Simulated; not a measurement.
# Sensitivity of the G0W0 gap of Ga2S3 (Imm2)

Aim: change settings of a G0W0 run on Ga2S3 (Imm2) and see what moves.

Method: G0W0 on LDA, plane waves, PAW; PAW set soft_1.

### Step 1. The structure

It takes space group Imm2 (No. 44, orthorhombic). Conventional cell: a = 3.673 Å, b = 11.141 Å, c = 5.346 Å, α = 90.00°, β = 90.00°, γ = 90.00°. Nearest to Ga lie 4 S at 2.20 to 2.32 Å. S has 3 Ga at 2.32 Å nearest. S has 2 Ga at 2.20 Å nearest. Farther neighbours and most contacts between anions are not listed.

The cell and positions are those that the Materials Project relaxed with its own functionals (PBE, PBE+U or r2SCAN), kept fixed.

### Step 2. The base run: 4×4×4 mesh, 248 empty bands, screening to 100 eV, PAW set soft_1 files

G0W0 replaces the xc potential by the self-energy, built once from these orbitals. Only a window of levels is corrected, while the sums run over the empty bands that the input names. This step takes PAW set soft_1 files.

Input file input.yaml:

```yaml
crystal:
  lattice:
    - [-1.83633776, 5.57061928, 2.67305246]
    - [1.83633776, -5.57061928, 2.67305246]
    - [1.83633776, 5.57061928, -2.67305246]
  atoms:
    - { symbol: Ga, position: [0.16642079, 0.00736566, 0.15905513] }
    - { symbol: Ga, position: [0.84831053, 0.00736566, 0.84094487] }
    - { symbol: S, position: [0.90747666, 0.24172383, 0.66575283] }
    - { symbol: S, position: [0.575971, 0.24172383, 0.33424717] }
    - { symbol: S, position: [0.25182003, 0.25182003, 0.0] }
kpoints:
  mp_grid: { grid: [4, 4, 4] }
hamiltonian:
  xc: lda
  pseudopotentials: { kind: paw, paw: { folder: soft_1 }, xc_functional: pbe }
scf:
  occupations: { method: fixed }
gw:
  n_empty_bands: 248
  ecut_chi: 100
  qp_bands: [v2, c2]
  qp_kpoints: band_edges
  screening: { model: contour_deformation }
```

Run with:

```sh
$ dft run input.yaml --threads 2 --pin off --max-ram 92160MiB --backend cuda --events-out ev --progress --plain --runs-dir out --devices 1 --max-vram 13GiB
```

Numbers of over 12 decimals in the logs are rounded to 6 here.

What it wrote:

```text
GPUs: using 1 of 1 available (devices: 1).
Engine: dft, x86_64-unknown-linux-gnu
Pseudopotentials: kind: paw
Pseudopotential: Ga, paw, valence charge 13, recommended cutoff 420 eV (normal), soft_1/Ga.paw
Pseudopotential: S, paw, valence charge 6, recommended cutoff 420 eV (normal), soft_1/S.paw
Functional definition: SPW92
  exchange = slater_x
  correlation = pw_c
device memory: the entry about to start is reckoned to put 1.3 GiB on a device that reports 50.0 GiB free (of which the cap on the GPU budget leaves the run 13.0 GiB)
GPU FFT provider: cuFFT
GPU libraries: cuBLAS 13.8.2, cuFFT 12.4.0, cuSOLVER 12.3.4
Crystal: 5 atoms, lattice volume = 109.376 Å³
Basis set: ecut = 420 eV, 2133 PW (Γ)
Bands: 27, of which v1, the nominal top of the filled ones, is band 22 counted from 1 (21 counted from 0)
Symmetry: 4 space group operations
Space group: Imm2 (ITA 44), of the structure as read, at distance tolerance 4.8e-5 Å
k-points: 18 of 64 (time reversal used)
Non-local potential: Ga, projectors of the file, l = 0: 2, l = 1: 2, l = 2: 3, l = 3: 1
Non-local potential: S, projectors of the file, l = 0: 2, l = 1: 2, l = 2: 1
PAW form: soft (Blöchl's): semilocal exchange-correlation on the pseudo side does not see the compensation charge
PAW frozen core: Ga, regenerated for the run's functional, and the local potential with it (the file was generated under x = pbe(κ = 0.804, μ = 0.219515), c = pbe(β = 0.066725))
PAW frozen core: S, regenerated for the run's functional, and the local potential with it (the file was generated under x = pbe(κ = 0.804, μ = 0.219515), c = pbe(β = 0.066725))
PAW one-centre angular grid: Ga, 590 points (default); XC on 64 Gauss nodes
PAW one-centre angular grid: S, 110 points (default); XC on 64 Gauss nodes
Initial density: superposition of atomic densities (chi_scale 0.1, normalization cell, long waves kept (reshape's long-wave potential 0.05 eV rms))
Initial wavefunctions: pseudopotential atomic-orbital guess
GPU buffer pool allocated for 91125 grid points (all kernels)
GPU transforms: local potential and band sums: pruned to the plane-wave sphere, on 45×45×45
Functional: x = slater, c = lda
SCF iter   1: F=—  HF=-10026.405314 eV  |F-HF|=—  |Δ(HF+E_count)|=         —  Δρ=4.82e-2  dr2=1.66e0  ethr=3.10e-3  ⟨swp⟩=5.0  Hψ=1962  notcnv=0  defer=51
preconditioner: auto → Resta (q_TF=auto, 2.344 Å⁻¹)  ε∞=3.7  [insulator: Δε(μ)=1.680 eV  Ē_g=14.274 eV  n_scr=20 (ndim 8)  ℏωp=23.6 eV  f_vac=0.000  ε∞_Penn≈3.7]
SCF iter   2: F=—  HF=-10025.981974 eV  |F-HF|=—  |Δ(HF+E_count)|=   4.23e-1  Δρ=2.24e-2  dr2=4.01e-1  ethr=3.10e-3  ⟨swp⟩=3.0  Hψ=1063  notcnv=0  defer=52
SCF iter   3: F=—  HF=-10025.840784 eV  |F-HF|=—  |Δ(HF+E_count)|=   1.41e-1  Δρ=5.98e-3  dr2=3.20e-2  ethr=9.11e-4  ⟨swp⟩=2.2  Hψ=915  notcnv=0  defer=52
[...]
E_band       = -200.734203
  E_kinetic    = 540.528212
  E_local      = -4060.316118  (includes V_loc(G=0)·N_el)
  E_nonlocal   = -73.004626
  E_hartree    = 2304.887803
  E_xc         = -388.845057
  E_vxc        = -359.366366  (∫ρ·V_xc dr)
  E_paw        = -5566.016089  (= ΣΔE_a)
  E_vpaw       = -858.349661  (= ΣTr[D̂ρ^β])
  E_aug_tail   = -0.000422  (compensation charges beyond the density's cutoff)
  E_ewald      = -2786.967918
  E_core_change = 3.916556  (= ΣΔE_core)
  E_smearing   = -0.000000  (= −TS)
  E_closure    = 0.000000  (closes the sum)
  Σ components = -10025.817659   (vs F -10025.817659, Δ=0.00e0)
--- Band table (eV; the first three rows and the last of 18) ---
  k-point 0: bands = [... 18 lower, 3.2905, 4.4218, 4.4980, 5.3788, 6.7587, 7.9377, 9.4786, 10.5210, ... 1 higher]
  k-point 1: bands = [... 18 lower, 2.5363, 3.6329, 3.9167, 4.3308, 8.1935, 9.1559, 9.4922, 9.7085, ... 1 higher]
  k-point 2: bands = [... 18 lower, 2.9359, 2.9545, 3.3958, 3.6351, 7.7277, 7.8402, 8.6865, 9.3800, ... 1 higher]
  k-point 17: bands = [... 18 lower, 3.2690, 3.4788, 3.5553, 5.5098, 7.5066, 7.7481, 7.8126, 10.2466, ... 1 higher]
--- G₀W₀: contour deformation, 7 samples at zero and on the imaginary axis and 1 off it, 64 q-points, 248 empty bands' worth ---
  eigenvalues of the whole cell's RPA ε∞ on this k-mesh (on a slab, of 1 + 4πα/V) = 5.9395, 6.1795, 7.2845; static W/v taken at q = 0 is 0.150572
  gw.qp_kpoints: band_edges: 10 of 18 stored k-points solved, in 1 pass; an edge of the gap read off the rows below is read off those points alone
    valence top: of the k-points left out ik 3 came nearest to being solved in a further pass, in band 22 (counted from 1, as in the quasiparticle table): it holds the edge there only if its correction is more favourable than any solved in that band by at least 0.898 eV; those differ by 0.020 eV
    conduction bottom: of the k-points left out ik 3 came nearest to being solved in a further pass, in band 23 (counted from 1, as in the quasiparticle table): it holds the edge there only if its correction is more favourable than any solved in that band by at least 0.788 eV; those differ by 0.322 eV
    ik  band        ε_KS         Σx   Σc(E_QP)       V_xc       Z   E_QP_lin       E_QP  E_QP is
     0    21      4.4980   -19.0445     1.9889   -16.5473  0.7529     3.9852     3.9897  root
     0    22      5.3788   -18.6890     2.3570   -15.7460  0.7428     4.7859     4.7928  root
     0    23      6.7587   -10.2393    -3.7738   -14.8055  0.7835     7.5606     7.5511  root
     0    24      7.9377    -8.1776    -4.2387   -13.1679  0.7841     8.6997     8.6893  root
     2    21      3.3958   -17.9781     2.5614   -14.8254  0.7381     2.7963     2.8045  root
     2    22      3.6351   -17.5981     2.6344   -14.3577  0.7275     3.0170     3.0292  root
     2    23      7.7277    -6.7332    -3.7944   -11.0600  0.7982     8.2643     8.2601  root
     2    24      7.8402    -9.0843    -3.9639   -13.8655  0.7815     8.6692     8.6575  root
[...]
17    21      3.5553   -19.2705     2.1360   -16.6294  0.7558     3.0457     3.0502  root
    17    22      5.5098   -18.8299     2.3881   -15.8507  0.7427     4.9116     4.9187  root
    17    23      7.5066    -7.2647    -4.0029   -11.8986  0.7934     8.1441     8.1376  root
    17    24      7.7481   -10.5675    -4.1878   -15.6530  0.7717     8.6614     8.6457  root
[key lines of the parts left out:]
SCF converged after 9 iterations
Free energy (F): -10025.817659 eV
Fermi energy:    5.509839 eV
```

The job ended after 22 s (1 × NVIDIA H100 80GB HBM3 (shared by 6 runs) with 2 threads of AMD EPYC 7R13 (Zen 3), shared host; peak memory 1.4 GiB; 34 s of CPU time).

This step gave:

* bands summed: 270
* RPA ε∞ on this mesh (eigenvalues): 5.940, 6.179, 7.284
* plane waves in the screening matrix: 239
* q-points in the mesh: 64
* G0W0 gap on the mesh: 2.632 eV
* k of the valence top: -0.5, -0.5, -0.5
* k of the conduction bottom: 0, 0, 0
* starting gap on the mesh: 1.249 eV
* Z at the valence top: 0.7427
* Z at the conduction bottom: 0.7835
* least direct G0W0 gap on the computed points: 2.758 eV

The gap on the mesh goes from 1.25 eV to 2.63 eV, a correction of +1.38 eV. Between the two edge states, bare exchange in place of the xc potential would open the gap by 7.55 eV, and correlation takes back 6.16 eV.

### Step 3. Variant: potentials

Other atomic data (norm-conserving) test the pseudisation: the cutoff goes from 420 to 1088.46 eV, with the same valence electrons.

This step: G0W0 on LDA, plane waves, norm-conserving pseudopotentials.

Changes to input.yaml since step 2:

```diff
@@ -15,3 +15,3 @@
   xc: lda
-  pseudopotentials: { kind: paw, paw: { folder: soft_1 }, xc_functional: pbe }
+  pseudopotentials: { kind: nc }
 scf:
```

What it wrote:

```text
GPUs: using 1 of 1 available (devices: 1).
[...]
GPU FFT provider: cuFFT
GPU libraries: cuBLAS 13.8.2, cuFFT 12.4.0, cuSOLVER 12.3.4
Crystal: 5 atoms, lattice volume = 109.376 Å³
Basis set: ecut = 1088.45545 eV, 8947 PW (Γ)
Bands: 27, of which v1, the nominal top of the filled ones, is band 22 counted from 1 (21 counted from 0)
[... 1 set-up line as in the run before ...]
[...]
k-points: 18 of 64 (time reversal used)
[...]
GPU buffer pool allocated for 373248 grid points (all kernels)
[...]
SCF iter   1: F=—  HF=-5062.365286 eV  |F-HF|=—  |Δ(HF+E_count)|=         —  Δρ=3.49e-2  dr2=1.27e0  ethr=3.10e-3  ⟨swp⟩=5.0  Hψ=1916  notcnv=0  defer=45
[...]
SCF iter   9: F=-5061.945286 eV  HF=-5061.945286 eV  |F-HF|=4.90e-9  |Δ(HF+E_count)|=   3.99e-8  Δρ=2.52e-6  dr2=9.05e-9  ethr=2.27e-10  ⟨swp⟩=11.7  Hψ=2254  notcnv=0
SCF 1 converged in 9 iterations: F = -5061.945286 eV  dr2 = 9.05e-9
[...]
0    21      4.9065   -19.0803     1.9987   -16.5859  0.7531     4.4065     4.4108  root
     0    22      5.7907   -18.7178     2.3640   -15.7807  0.7430     5.2111     5.2177  root
     0    23      7.1753   -10.3128    -3.7585   -14.8910  0.7835     8.0053     7.9950  root
     0    24      8.3582    -8.2121    -4.2344   -13.2144  0.7841     9.1370     9.1260  root
     2    21      3.8117   -17.9928     2.5671   -14.8468  0.7382     3.2251     3.2329  root
     2    22      4.0483   -17.6126     2.6392   -14.3774  0.7277     3.4405     3.4523  root
     2    23      8.1463    -6.7437    -3.7947   -11.0731  0.7982     8.6852     8.6810  root
     2    24      8.2500    -9.1247    -3.9547   -13.9240  0.7815     9.1072     9.0946  root
[...]
17    21      3.9710   -19.2971     2.1443   -16.6597  0.7558     3.4736     3.4778  root
    17    22      5.9217   -18.8600     2.3954   -15.8869  0.7428     5.3373     5.3440  root
    17    23      7.9271    -7.2824    -4.0008   -11.9211  0.7934     8.5717     8.5651  root
    17    24      8.1644   -10.6386    -4.1735   -15.7392  0.7718     9.1083     9.0914  root
[key lines of the parts left out:]
SCF converged after 9 iterations
Free energy (F): -5061.945286 eV
Fermi energy:    5.921705 eV
```

The job ended after 64 s (1 × NVIDIA H100 80GB HBM3 (shared by 6 runs) with 2 threads; peak memory 2 GiB; 1.7 min of CPU time).

The G0W0 gap on the mesh is 2.651 eV.

Against the base:

| setting | base | variant |
| --- | --- | --- |
| files | PAW set soft_1 | norm-conserving |

| quantity | variant | base |
| --- | --- | --- |
| starting gap on the mesh | 1.254 | 1.249 |
| G0W0 gap on the mesh | 2.651 | 2.632 |
| least direct G0W0 gap on the computed points | 2.777 | 2.758 |
| Z at the valence top | 0.743 | 0.743 |
| Z at the conduction bottom | 0.784 | 0.783 |

### Step 4. Variant: potentials

This step: G0W0 on LDA, plane waves, PAW.

Changes to input.yaml since step 3:

```diff
@@ -15,3 +15,3 @@
   xc: lda
-  pseudopotentials: { kind: nc }
+  pseudopotentials: { kind: paw, source: dft }
 scf:
```

What it wrote:

```text
GPUs: using 1 of 1 available (devices: 1).
[...]
GPU FFT provider: cuFFT
GPU libraries: cuBLAS 13.8.2, cuFFT 12.4.0, cuSOLVER 12.3.4
Crystal: 5 atoms, lattice volume = 109.376 Å³
Basis set: ecut = 1020 eV, 8093 PW (Γ)
Bands: 36, of which v1, the nominal top of the filled ones, is band 30 counted from 1 (29 counted from 0)
[... 1 set-up line as in the run before ...]
[...]
k-points: 18 of 64 (time reversal used)
[...]
GPU buffer pool allocated for 512000 grid points (all kernels)
[...]
SCF iter   1: F=—  HF=-19288.318233 eV  |F-HF|=—  |Δ(HF+E_count)|=         —  Δρ=4.88e-2  dr2=1.86e0  ethr=3.10e-3  ⟨swp⟩=6.0  Hψ=2386  notcnv=0  defer=61
[...]
SCF iter   9: F=-19287.687270 eV  HF=-19287.687270 eV  |F-HF|=5.53e-9  |Δ(HF+E_count)|=   3.62e-8  Δρ=3.19e-6  dr2=1.09e-8  ethr=1.67e-10  ⟨swp⟩=14.9  Hψ=3781  notcnv=0
SCF 1 converged in 9 iterations: F = -19287.687270 eV  dr2 = 1.09e-8
[...]
0    29      5.1112   -19.0513     2.0022   -16.5567  0.7531     4.6146     4.6188  root
     0    30      5.9925   -18.6926     2.3680   -15.7514  0.7430     5.4128     5.4193  root
     0    31      7.3713   -10.2764    -3.7654   -14.8422  0.7835     8.1813     8.1717  root
     0    32      8.5506    -8.1932    -4.2370   -13.1876  0.7841     9.3185     9.3080  root
     2    29      4.0104   -17.9796     2.5696   -14.8287  0.7383     3.4214     3.4291  root
     2    30      4.2489   -17.5992     2.6415   -14.3606  0.7278     3.6403     3.6518  root
     2    31      8.3414    -6.7409    -3.7937   -11.0683  0.7982     8.8794     8.8751  root
     2    32      8.4506    -9.1019    -3.9603   -13.8893  0.7815     9.2895     9.2776  root
[...]
17    29      4.1692   -19.2776     2.1494   -16.6389  0.7559     3.6757     3.6799  root
    17    30      6.1235   -18.8338     2.3992   -15.8564  0.7428     5.5386     5.5453  root
    17    31      8.1203    -7.2821    -4.0028   -11.9191  0.7934     8.7610     8.7545  root
    17    32      8.3605   -10.5994    -4.1804   -15.6876  0.7718     9.2840     9.2682  root
[key lines of the parts left out:]
SCF converged after 9 iterations
Free energy (F): -19287.687270 eV
Fermi energy:    6.123517 eV
```

Wall time 52 s (1 × NVIDIA H100 80GB HBM3 (shared by 6 runs) with 2 threads); peak memory 2.1 GiB.

The G0W0 gap on the mesh is 2.626 eV.

Against the base:

| setting | base | variant |
| --- | --- | --- |
| files | PAW set soft_1 | hard PAW |

| quantity | variant | base |
| --- | --- | --- |
| starting gap on the mesh | 1.248 | 1.249 |
| G0W0 gap on the mesh | 2.626 | 2.632 |
| least direct G0W0 gap on the computed points | 2.752 | 2.758 |
| Z at the valence top | 0.743 | 0.743 |
| Z at the conduction bottom | 0.784 | 0.783 |

### Step 5. Variant: frequency model

A plasmon pole stands in for the full frequency dependence of the screening; this run shows what that costs in accuracy.

This step: G0W0 on LDA, plane waves, PAW; PAW set soft_1.

Changes to input.yaml since step 4:

```diff
@@ -15,3 +15,3 @@
   xc: lda
-  pseudopotentials: { kind: paw, source: dft }
+  pseudopotentials: { kind: paw, paw: { folder: soft_1 }, xc_functional: pbe }
 scf:
@@ -23,2 +23,2 @@
   qp_kpoints: band_edges
-  screening: { model: contour_deformation }
+  screening: { model: godby_needs }
```

What it wrote:

```text
GPUs: using 1 of 1 available (devices: 1).
[...]
GPU FFT provider: cuFFT
GPU libraries: cuBLAS 13.8.2, cuFFT 12.4.0, cuSOLVER 12.3.4
Crystal: 5 atoms, lattice volume = 109.376 Å³
Basis set: ecut = 420 eV, 2133 PW (Γ)
Bands: 27, of which v1, the nominal top of the filled ones, is band 22 counted from 1 (21 counted from 0)
[... 1 set-up line as in the run before ...]
[...]
k-points: 18 of 64 (time reversal used)
[...]
GPU buffer pool allocated for 91125 grid points (all kernels)
[...]
SCF iter   1: F=—  HF=-10026.405314 eV  |F-HF|=—  |Δ(HF+E_count)|=         —  Δρ=4.82e-2  dr2=1.66e0  ethr=3.10e-3  ⟨swp⟩=5.0  Hψ=1962  notcnv=0  defer=51
[...]
SCF iter   9: F=-10025.817659 eV  HF=-10025.817659 eV  |F-HF|=1.18e-8  |Δ(HF+E_count)|=   1.18e-7  Δρ=4.45e-6  dr2=3.27e-8  ethr=2.27e-10  ⟨swp⟩=10.6  Hψ=2349  notcnv=0
SCF 1 converged in 9 iterations: F = -10025.817659 eV  dr2 = 3.27e-8
[...]
0    21      4.4980   -19.0445     2.0064   -16.5473  0.7742     4.0057     4.0072  root
     0    22      5.3788   -18.6890     2.3607   -15.7460  0.7686     4.7940     4.7965  root
     0    23      6.7587   -10.2393    -3.7340   -14.8055  0.7982     7.5949     7.5909  root
     0    24      7.9377    -8.1776    -4.2039   -13.1679  0.8026     8.7284     8.7241  root
     2    21      3.3958   -17.9781     2.5447   -14.8254  0.7700     2.7835     2.7878  root
     2    22      3.6351   -17.5981     2.5848   -14.3577  0.7689     2.9746     2.9796  root
     2    23      7.7277    -6.7332    -3.7945   -11.0600  0.8132     8.2619     8.2600  root
     2    24      7.8402    -9.0843    -3.9214   -13.8655  0.7989     8.7048     8.7000  root
[...]
17    21      3.5553   -19.2705     2.1514   -16.6294  0.7760     3.0645     3.0656  root
    17    22      5.5098   -18.8299     2.3951   -15.8507  0.7680     4.9231     4.9257  root
    17    23      7.5066    -7.2647    -3.9900   -11.8986  0.8096     8.1533     8.1506  root
    17    24      7.7481   -10.5675    -4.1226   -15.6530  0.7905     8.7163     8.7109  root
[key lines of the parts left out:]
SCF converged after 9 iterations
Free energy (F): -10025.817659 eV
Fermi energy:    5.509839 eV
```

Run time: 29 s. Hardware: 1 × NVIDIA H100 80GB HBM3 (shared by 6 runs) with 2 threads; peak memory 1.6 GiB; 42 s of CPU time.

The G0W0 gap on the mesh is 2.665 eV.

Against the base:

| setting | base | variant |
| --- | --- | --- |
| frequency model | contour deformation | plasmon pole |

| quantity | variant | base |
| --- | --- | --- |
| starting gap on the mesh | 1.249 | 1.249 |
| G0W0 gap on the mesh | 2.665 | 2.632 |
| least direct G0W0 gap on the computed points | 2.794 | 2.758 |
| Z at the valence top | 0.768 | 0.743 |
| Z at the conduction bottom | 0.798 | 0.783 |

### Step 6. Results

| Property | Result |
| --- | --- |
| base | 2.63 eV, 22 s |
| potentials | 2.65 eV, 64 s |
| potentials | 2.63 eV, 52 s |
| frequency model | 2.67 eV, 29 s |

**Reading.** Potentials: the gap moves by +0.02 eV and the time by a factor of 2.9 (the plane-wave cutoff goes from 420 to 1088.46 eV). Potentials: the gap moves by −0.01 eV and the time by a factor of 2.4 (the plane-wave cutoff goes from 420 to 1020 eV). Frequency model: the gap moves by +0.03 eV. All runs here use a coarse mesh and modest cutoffs; they test settings and are not final values. The many-body steps are scalar-relativistic: spin-orbit coupling is not in them.

[Paths, hosts, dates, memory and timing lines, banners, echoed tables and standing remarks are left out of the program output.]

[Logs are printed without paths, hosts, clocks, repeated set-up lines and the standing remarks that a program may print on its own settings, such as how far it seeks lower states.]

[Runs of the session that timed out or met a known fault of the program may be left out.]

[Cells called generated may have been cut or substituted from an entry of the Crystallography Open Database or the Materials Project.]

[Hosts, paths, dates, database ids (printed as entryN), source tags and the programs' standing remarks are cut or masked in the printed files.]
